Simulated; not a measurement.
# K3MoF6: the g tensor from first principles

What g values does K3MoF6 have, along which axes, and how far do they hang on the level of theory?

Calculated with an electronic-structure code; DFT, PBE+U, plane-wave PAW, PAW set soft_2, collinear spin, scalar-relativistic.

## 1. The starting structure

Symmetry: Fm-3m, No. 225, cubic system. Conventional cell: a = 8.993 Å, b = 8.993 Å, c = 8.993 Å, α = 90.00°, β = 90.00°, γ = 90.00°. Nearest to Mo lie 6 F at 2.05 Å. K has 12 F at 3.19 Å nearest. Nearest to K lie 6 F at 2.45 Å. Nearest to F lie 1 Mo at 2.05 Å and 5 K at 2.45 to 3.19 Å. Farther neighbours and most contacts between anions are not listed.

The structure is a relaxed one from the Materials Project, so its cell can be off by a few per cent.

The primitive cell that is run holds one Mo ion, whose images are parallel to it.

## 2. Spin density and spin-orbit coupling

One collinear run gives the spin density, also at the nuclei; a second pass then couples the two spin channels by spin-orbit coupling for several directions of the moment, which gives orbital moments and direction energies. U = 3 eV on Mo is meant to offset the tendency of semilocal functionals to spread the spin.

Input file input.yaml:

```yaml
crystal:
  lattice:
    - [0.0, 4.4964783124, 4.4964783124]
    - [4.4964783124, 0.0, 4.4964783124]
    - [4.4964783124, 4.4964783124, 0.0]
  atoms:
    - { symbol: Mo, position: [0.0, 0.0, 0.0], spin: 3.0 }
    - { symbol: K, position: [0.25, 0.25, 0.25] }
    - { symbol: K, position: [0.75, 0.75, 0.75] }
    - { symbol: K, position: [0.5, 0.5, 0.5] }
    - { symbol: F, position: [0.22747978, 0.77252022, 0.77252022] }
    - { symbol: F, position: [0.22747978, 0.77252022, 0.22747978] }
    - { symbol: F, position: [0.77252022, 0.22747978, 0.22747978] }
    - { symbol: F, position: [0.77252022, 0.77252022, 0.22747978] }
    - { symbol: F, position: [0.22747978, 0.22747978, 0.77252022] }
    - { symbol: F, position: [0.77252022, 0.22747978, 0.77252022] }
magnetization:
  spin_polarized: true
kpoints:
  mp_grid: { grid: [4, 4, 4] }
scf:
  lower_state_search: "off"
  occupations: { method: fermi_dirac, width: 0.01 }
hamiltonian:
  xc: pbe
  hubbard: [{ species: Mo, l: d, u_eff: 3 }]
output:
  efg:
    contact_densities: true
    quadrupole_moments_barn: { Mo: -0.022, K: 0.0603 }
  forces: true
  eigenstates:
    nscf_kmesh: { grid: [4, 4, 4] }
    top_band: c86
    magnetocrystalline_anisotropy:
      directions:
# [... lines on directions and stored grids left out ...]
```

Started as:

```bash
dft run input.yaml --threads 2 --pin off --max-ram 5120MiB --backend cpu --events-out ev --progress --plain --runs-dir out
```

Numbers of over 12 decimals in the logs are rounded to 6 here.

What it wrote:

```text
[...]
Mo: output.efg is read without spin–orbit coupling, which moves field gradients at and beside such atoms by some per cent and up to a factor of two; PAW files take it under magnetization.noncollinear and magnetization.spin_orbit
Engine: dft, x86_64-unknown-linux-gnu
Pseudopotentials: kind: paw
Pseudopotential: Mo, paw, valence charge 14, recommended cutoff 420 eV (normal), Mo.paw
Pseudopotential: K, paw, valence charge 9, recommended cutoff 420 eV (normal), K.paw
Pseudopotential: F, paw, valence charge 7, recommended cutoff 420 eV (normal), F.paw
Functional definition: PBE
  parameter kappa = 0.804
  parameter beta = 0.066725
  exchange = pbe_x(kappa = kappa, mu = beta*pi^2/3)
  correlation = pbe_c(beta = beta)
Crystal: 10 atoms, lattice volume = 181.822 Å³
Basis set: ecut = 420 eV, 3527 PW (Γ), exchange–correlation on 90×90×90 points (8 copies of the dense FFT grid, shifted against one another)
Bands: 53, of which v1, the nominal top of the filled ones, is band 42 counted from 1 (41 counted from 0)
Symmetry: 48 space group operations
Space group: Fm-3m (ITA 225), of the structure as read, at distance tolerance 5.7e-5 Å
Magnetic group: BNS 225.116 (UNI 1618), of the structure as read, at distance tolerance 5.7e-5 Å
k-points: 8 of 64
Non-local potential: Mo, projectors of the file, l = 0: 3, l = 1: 2, l = 2: 2, l = 3: 1
Non-local potential: K, projectors of the file, l = 0: 3, l = 1: 2, l = 2: 2
Non-local potential: F, projectors of the file, l = 0: 2, l = 1: 2, l = 2: 1
PAW form: soft (Blöchl's): semilocal exchange-correlation on the pseudo side does not see the compensation charge
PAW one-centre angular grid: Mo, 590 points (default); XC on 64 Gauss nodes
PAW one-centre angular grid: K, 110 points (default); XC on 64 Gauss nodes
PAW one-centre angular grid: F, 110 points (default); XC on 64 Gauss nodes
Initial density: superposition of atomic densities (chi_scale 0.1, normalization cell, long waves kept (reshape's long-wave potential 0.04 eV rms))
Starting moments: Σ|m| = 3 μB on 1 of 10 sites
Initial wavefunctions: pseudopotential atomic-orbital guess
Functional: x = pbe(κ = 0.804, μ = 0.219515), c = pbe(β = 0.066725)
SCF iter   1: F=—  HF=-14434.740854 eV  |F-HF|=—  |Δ(HF+E_count)|=         —  Δρ=6.74e-2 (↑6.74e-2 ↓6.16e-2)  dr2=2.77e1  dr2_m=3.22e-1  M=2.987 μB ∫|m|=3.272 μB  β_m=0.30  ethr=3.10e-3  ⟨swp⟩=10.6  Hψ=3954  notcnv=0  defer=2
preconditioner: auto → Kerker (q_TF=auto, 2.394 Å⁻¹)  [metal: Δε(μ)=0.023 eV  Ē_g=11.767 eV  σ=0.010 eV  W_gap=0.47  n_scr=50 (ndim 8)  ℏωp=20.8 eV  f_vac=0.010  D(μ)=2.33/eV (n_scr^D=14)]
spin=Collinear: Kerker preconditioning applied to the charge; magnetization (m = ρ↑ − ρ↓) channel mixes plain (no charge-response kernel on spin).
SCF iter   2: F=—  HF=-14429.977412 eV  |F-HF|=—  |Δ(HF+E_count)|=    4.76e0  Δρ=3.14e-2 (↑3.14e-2 ↓2.63e-2)  dr2=8.75e0  dr2_m=1.77e-1  M=3.000 μB ∫|m|=3.200 μB  β_m=0.30  ethr=3.10e-3  ⟨swp⟩=3.3  Hψ=1716  notcnv=0  defer=79
Mixer restart at iter 2: flushing history
preconditioner: auto → Resta (q_TF=auto, 2.394 Å⁻¹)  ε∞=3.8  [insulator: Δε(μ)=0.382 eV  Ē_g=12.439 eV  σ=0.010 eV  W_gap=1.00  n_scr=50 (ndim 8)  ℏωp=20.8 eV  f_vac=0.021  D(μ)=0.00/eV (n_scr^D=0)  ε∞_Penn≈3.8]
spin=Collinear: Resta preconditioning applied to the charge; magnetization (m = ρ↑ − ρ↓) channel mixes plain (no charge-response kernel on spin).
spin-set hold released at iteration 2 (the charge has settled, or the pull on large starting moments outlasts its swing): the magnetisation degrees of freedom join the quasi-Newton model from the next iteration; the mixer history was flushed
SCF iter   3: F=—  HF=-14428.420878 eV  |F-HF|=—  |Δ(HF+E_count)|=    1.56e0  Δρ=1.99e-2 (↑1.99e-2 ↓1.54e-2)  dr2=3.87e0  dr2_m=9.80e-2  M=3.000 μB ∫|m|=3.166 μB  β_m=0.55  ethr=3.10e-3  ⟨swp⟩=3.7  Hψ=1702  notcnv=0  defer=79
SCF iter   4: F=—  HF=-14427.333392 eV  |F-HF|=—  |Δ(HF+E_count)|=    1.09e0  Δρ=8.17e-3 (↑7.58e-3 ↓8.17e-3)  dr2=5.33e-1  dr2_m=7.51e-3  M=3.000 μB ∫|m|=3.121 μB  β_m=0.55  ethr=3.10e-3  ⟨swp⟩=5.2  Hψ=1760  notcnv=0  defer=91
SCF iter   5: F=—  HF=-14427.192929 eV  |F-HF|=—  |Δ(HF+E_count)|=   1.40e-1  Δρ=3.15e-3 (↑3.15e-3 ↓3.15e-3)  dr2=6.37e-2  dr2_m=1.03e-3  M=3.000 μB ∫|m|=3.101 μB  β_m=0.78  ethr=6.43e-4  ⟨swp⟩=4.1  Hψ=1467  notcnv=0  defer=94
SCF iter   6: F=—  HF=-14427.197564 eV  |F-HF|=—  |Δ(HF+E_count)|=   4.63e-3  Δρ=7.29e-4 (↑7.29e-4 ↓5.78e-4)  dr2=2.66e-3  dr2_m=3.26e-5  M=3.000 μB ∫|m|=3.092 μB  β_m=0.85  ethr=7.67e-5  ⟨swp⟩=4.1  Hψ=1376  notcnv=0  defer=94
SCF iter   7: F=—  HF=-14427.198462 eV  |F-HF|=—  |Δ(HF+E_count)|=   8.98e-4  Δρ=1.83e-4 (↑1.83e-4 ↓1.58e-4)  dr2=1.66e-4  dr2_m=2.46e-6  M=3.000 μB ∫|m|=3.092 μB  β_m=0.91  ethr=3.21e-6  ⟨swp⟩=3.6  Hψ=1586  notcnv=0  defer=94
SCF iter   8: F=—  HF=-14427.198717 eV  |F-HF|=—  |Δ(HF+E_count)|=   2.54e-4  Δρ=3.69e-5 (↑3.40e-5 ↓3.69e-5)  dr2=1.00e-5  dr2_m=5.73e-8  M=3.000 μB ∫|m|=3.092 μB  β_m=0.95  ethr=2.00e-7  ⟨swp⟩=2.0  Hψ=1481  notcnv=0  defer=94
SCF iter   9: F=—  HF=-14427.198902 eV  |F-HF|=—  |Δ(HF+E_count)|=   1.85e-4  Δρ=9.27e-6 (↑8.84e-6 ↓9.27e-6)  dr2=1.01e-6  dr2_m=1.48e-9  M=3.000 μB ∫|m|=3.092 μB  β_m=0.98  ethr=1.21e-8  ⟨swp⟩=2.0  Hψ=1319  notcnv=0  defer=94
iter 10 met the thresholds in force, and the SCF goes on: an eigenvalue changes by 0.24 meV, over its tolerance of 0.07 meV (output.eigenvalues, Limitations)
SCF iter  10: F=-14427.198904 eV  HF=-14427.198904 eV  |F-HF|=3.24e-8  |Δ(HF+E_count)|=   1.76e-6  Δρ=2.36e-6 (↑1.88e-6 ↓2.36e-6)  dr2=4.90e-8  dr2_m=3.35e-10  M=3.000 μB ∫|m|=3.092 μB  β_m=0.99  ethr=1.20e-10  ⟨swp⟩=15.3  Hψ=6569  notcnv=0
SCF iter  11: F=-14427.198904 eV  HF=-14427.198904 eV  |F-HF|=6.18e-10  |Δ(HF+E_count)|=   4.67e-8  Δρ=4.97e-7 (↑4.97e-7 ↓3.83e-7)  dr2=2.15e-9  dr2_m=1.61e-11  M=3.000 μB ∫|m|=3.092 μB  ethr=5.90e-11  ⟨swp⟩=5.9  Hψ=4691  notcnv=0
SCF 1 converged in 11 iterations: F = -14427.198904 eV  dr2 = 2.15e-9
  greatest PAW one-centre occupation: 0.999 electrons in one spin orbital (limit 2), on the Mo atom at site 0 (counted from 0), in its partial waves of l = 0
NSCF: frozen V_eff on 8 k-points
Magnetocrystalline anisotropy: 0 of 8 k-points coupled
Magnetocrystalline anisotropy: 8 of 8 k-points coupled
WARN: output.eigenstates.magnetocrystalline_anisotropy: its error can be most of it. The directions' energies differ by 1.27e-7 eV, and taking the induced magnetisation to first order in the spin–orbit coupling leaves an estimated error of 3.37e-6 eV. Compare self-consistent runs with magnetization.spin_orbit
SCF converged after 11 iterations
an eigenvalue changed by more than its tolerance at an iteration that met the thresholds in force, so the SCF went on 1 time: the last check found none over its tolerance
Magnetization: 3.0000 μB (43.0000 up, 40.0000 down)
Absolute magnetization: 3.1005 μB (∫|ρ↑−ρ↓|, with the PAW one-centre terms)
Spin contamination: 0.0069 ħ² per cell (⟨S²⟩ above its minimum at these occupations)
Per-site moments (μB) at R_I (Å): [(1.688812, 0.843858), (0.000984345, 1.314198), (0.000984345, 1.314198), (-0.00053165, 1.010940), (0.032207, 0.843858), (0.032207, 0.843858), (0.032207, 0.843858), (0.032207, 0.843858), (0.032207, 0.843858), (0.032207, 0.843858)]
Free energy (F): -14427.198904 eV
Harris-Foulkes:  -14427.198904 eV  (|F-HF|=6.18e-10)
Internal energy: -14427.198904 eV  (E = F + TS)
E sigma→0 (E₀):  -14427.198904 eV
Fermi energy:    6.132987 eV
[...]
--- Forces (eV/Å), atoms counted from 1 ---
  atom   1  Mo    -0.00000000     0.00000000     0.00000000
  atom   2  K      0.00000000    -0.00000000    -0.00000000
  atom   3  K      0.00000000    -0.00000000     0.00000000
  atom   4  K      0.00000000     0.00000000    -0.00000000
  atom   5  F     -0.22001276    -0.00000000     0.00000000
  atom   6  F     -0.00000000     0.22001276     0.00000000
  atom   7  F      0.22001276     0.00000000    -0.00000000
  atom   8  F      0.00000000     0.00000000    -0.22001276
  atom   9  F      0.00000000     0.00000000     0.22001276
  atom  10  F      0.00000000    -0.22001276     0.00000000
  max |Σ_I F_I| component: 1.11e-16 eV/Å
--- PAW observables at the nuclei: V_zz in 10²¹ V/m², potentials from the cell's mean, atoms counted from 1 ---
  atom   1  Mo V_zz =    -0.000000   η = 0.0000   by run symmetry: forbidden   C_q = +0.0000 MHz
            electrostatic potential = -6345.392660 V   contact ρ = 595236.554546 e/Å³   contact ρ_s (e/Å³): all electrons -6.815322, valence -3.341051
[...]
atom   4  K  V_zz =    -0.000000   η = 0.0000   by run symmetry: forbidden   C_q = -0.0000 MHz
            electrostatic potential = -2065.644576 V   contact ρ = 34767.073961 e/Å³   contact ρ_s (e/Å³): all electrons -0.062359, valence -0.062362
[...]
atom   7  F  V_zz =    +5.860953   η = 0.0000   by run symmetry: allowed
            electrostatic potential = -736.102791 V   contact ρ = 3126.997357 e/Å³   contact ρ_s (e/Å³): all electrons +0.011201, valence +0.066170
  atom   8  F  V_zz =    +5.860953   η = 0.0000   by run symmetry: allowed
            electrostatic potential = -736.102791 V   contact ρ = 3126.997357 e/Å³   contact ρ_s (e/Å³): all electrons +0.011201, valence +0.066170
  atom   9  F  V_zz =    +5.860953   η = 0.0000   by run symmetry: allowed
            electrostatic potential = -736.102791 V   contact ρ = 3126.997357 e/Å³   contact ρ_s (e/Å³): all electrons +0.011201, valence +0.066170
  atom  10  F  V_zz =    +5.860953   η = 0.0000   by run symmetry: allowed
            electrostatic potential = -736.102791 V   contact ρ = 3126.997357 e/Å³   contact ρ_s (e/Å³): all electrons +0.011201, valence +0.066170
--- Band table (eV; the first three rows and the last of 16) ---
[...]
Occupation matrices written to <dir>
```

Elapsed: 91 s, on 2 threads of Intel Xeon Platinum 8259CL at 2.50GHz (Skylake/Cascade Lake), shared host; peak memory 0.78 GiB; 2.9 min of CPU time.

The cell carries 3.00 μB, S = 3/2 on each ion. Mo (atom 1) has 6 F at 2.05 Å round it and 1.69 μB in its sphere.

The spin-orbit pass, by direction of the magnetisation (its table summed over the atoms):

```csv
direction,energy (meV),orbital moment (μB),on atom 1 (μB)
[1 0 0],0.0000,-0.0672,-0.0776
[0 1 0],0.0000,-0.0672,-0.0776
[0 0 1],0.0000,-0.0672,-0.0776
[1 1 0],0.0001,-0.0673,-0.0777
[1 0 1],0.0001,-0.0673,-0.0777
[0 1 1],0.0001,-0.0673,-0.0777
[1 1 1],0.0001,-0.0673,-0.0778
```

With g(n) = 2.0023 + L(n)/S, L and S summed over the cell's ions (S = 3/2), fitted to a symmetric tensor and averaged over the point group, the principal values are:

g = 1.9575, isotropic.

The direction energies per ion, fitted to a tensor and divided by S(S − 1/2), give D = 0.

The pass rescales the exchange-correlation response across the spin axis so that a rigid rotation costs nothing. Here the factor is 1.37, far enough from one to make the direction energies doubtful; g depends on them less.

Contact couplings, A_iso = (4μ₀/3h) μB g_N μN ρ_s(0)/2S, with the ion's S:

| atom | nucleus | atoms with this value | A_iso (MHz) |
| --- | --- | --- | --- |
| 1 | ⁹⁵Mo | 1 | 98.4 |
| 5 | ¹⁹F | 6 | 2.3 |
| 4 | ³⁹K | 1 | -0.6 |
| 2 | ³⁹K | 2 | -0.1 |

The ion's own value rests on core polarisation and comes out too small in this program at this level.

## 3. Levels and settings side by side

No level is known beforehand to be right for these quantities, so the functional, U, numerical settings and the datasets are varied. All functionals run on PAW datasets made for PBE.

Times are on 2 threads of Intel Xeon Platinum 8259CL at 2.50GHz (Skylake/Cascade Lake), shared host.

```csv
run,mesh,time,moment (μB),g₁,g₂,g₃,D (MHz),A_iso ⁹⁵Mo (MHz),A_iso ¹⁹F (MHz)
PBE+U Mo 3 eV,4×4×4,91 s,3.00,1.9575,1.9575,1.9575,0,98.4,2.3
PBE,4×4×4,81 s,3.00,1.9599,1.9599,1.9599,0,98.0,6.3
LDA,4×4×4,29 s,3.00,1.9558,1.9558,1.9558,0,73.8,-9.1
"PBE+U Mo 3 eV, coarser mesh",3×3×3,72 s,3.00,1.9575,1.9575,1.9575,0,98.4,2.3
PBEsol+U Mo 3 eV,4×4×4,81 s,3.00,1.9566,1.9566,1.9566,0,86.1,-4.2
"PBE+U Mo 3 eV, JTH datasets",4×4×4,2.3 min,3.00,1.9564,1.9564,1.9564,0,100.7,3.7
```

## 4. Summary of results

```json
{
 "spin": "S = 3/2 on Mo (as for Mo³⁺ d³), 6 F at 2.05 Å",
 "g": "1.9575 (isotropic)",
 "D": "0",
 "A_iso on Mo, atom 1": "98.4 MHz (⁹⁵Mo)",
 "A_iso on F, atom 5": "2.3 MHz (¹⁹F), unsettled: -9.1 to 6.3 over the runs",
 "A_iso on K, atom 4": "-0.6 MHz (³⁹K)",
 "A_iso on K, atom 2": "-0.1 MHz (³⁹K), unsettled: -0.1 to -0.1 over the runs"
}
```

In words: As a paramagnet of local spins, K3MoF6 has S = 3/2 on each ion and g = 1.9575 (isotropic), with D = 0 by symmetry (PBE+U Mo 3 eV); the run puts the contact coupling on Mo at 98 MHz. The shift is negative: in a shell less than half full the orbital moment opposes the spin. The mean g shift is -0.042 at U = 0 eV and -0.045 at U = 3 eV. The run with coarser mesh moves g by less than 0.0001. Over the levels the principal g values move by up to 0.0040. Other datasets (JTH, at their own cutoff of 1800 eV) move it by 0.0011. Orbital moments are counted in the atomic spheres alone. The contact coupling of a d ion comes from core polarisation, which the runs underestimate, at times by more than half, by the functional and perhaps by the program's treatment of the core; the orbital part of the hyperfine coupling isn't included. The parallel pattern is a device, not a claim about the crystal's order. In it the couplings also hold the fields sent by neighbouring ions, which cancel in part in other patterns, so they aren't those of a dilute ion.

[Logs are printed without paths, hosts, clocks, repeated set-up lines and the standing remarks that a program may print on its own settings, such as how far it seeks lower states.]

[Hosts, paths, dates, database ids (printed as entryN), source tags and the programs' standing remarks are cut or masked in the printed files.]

[A later check with an all-electron program, on Mn²⁺ in one crystal, gave about the same coupling, so for Mn the shortfall against experiment is probably not the program's treatment of the core; other ions were not checked so.]
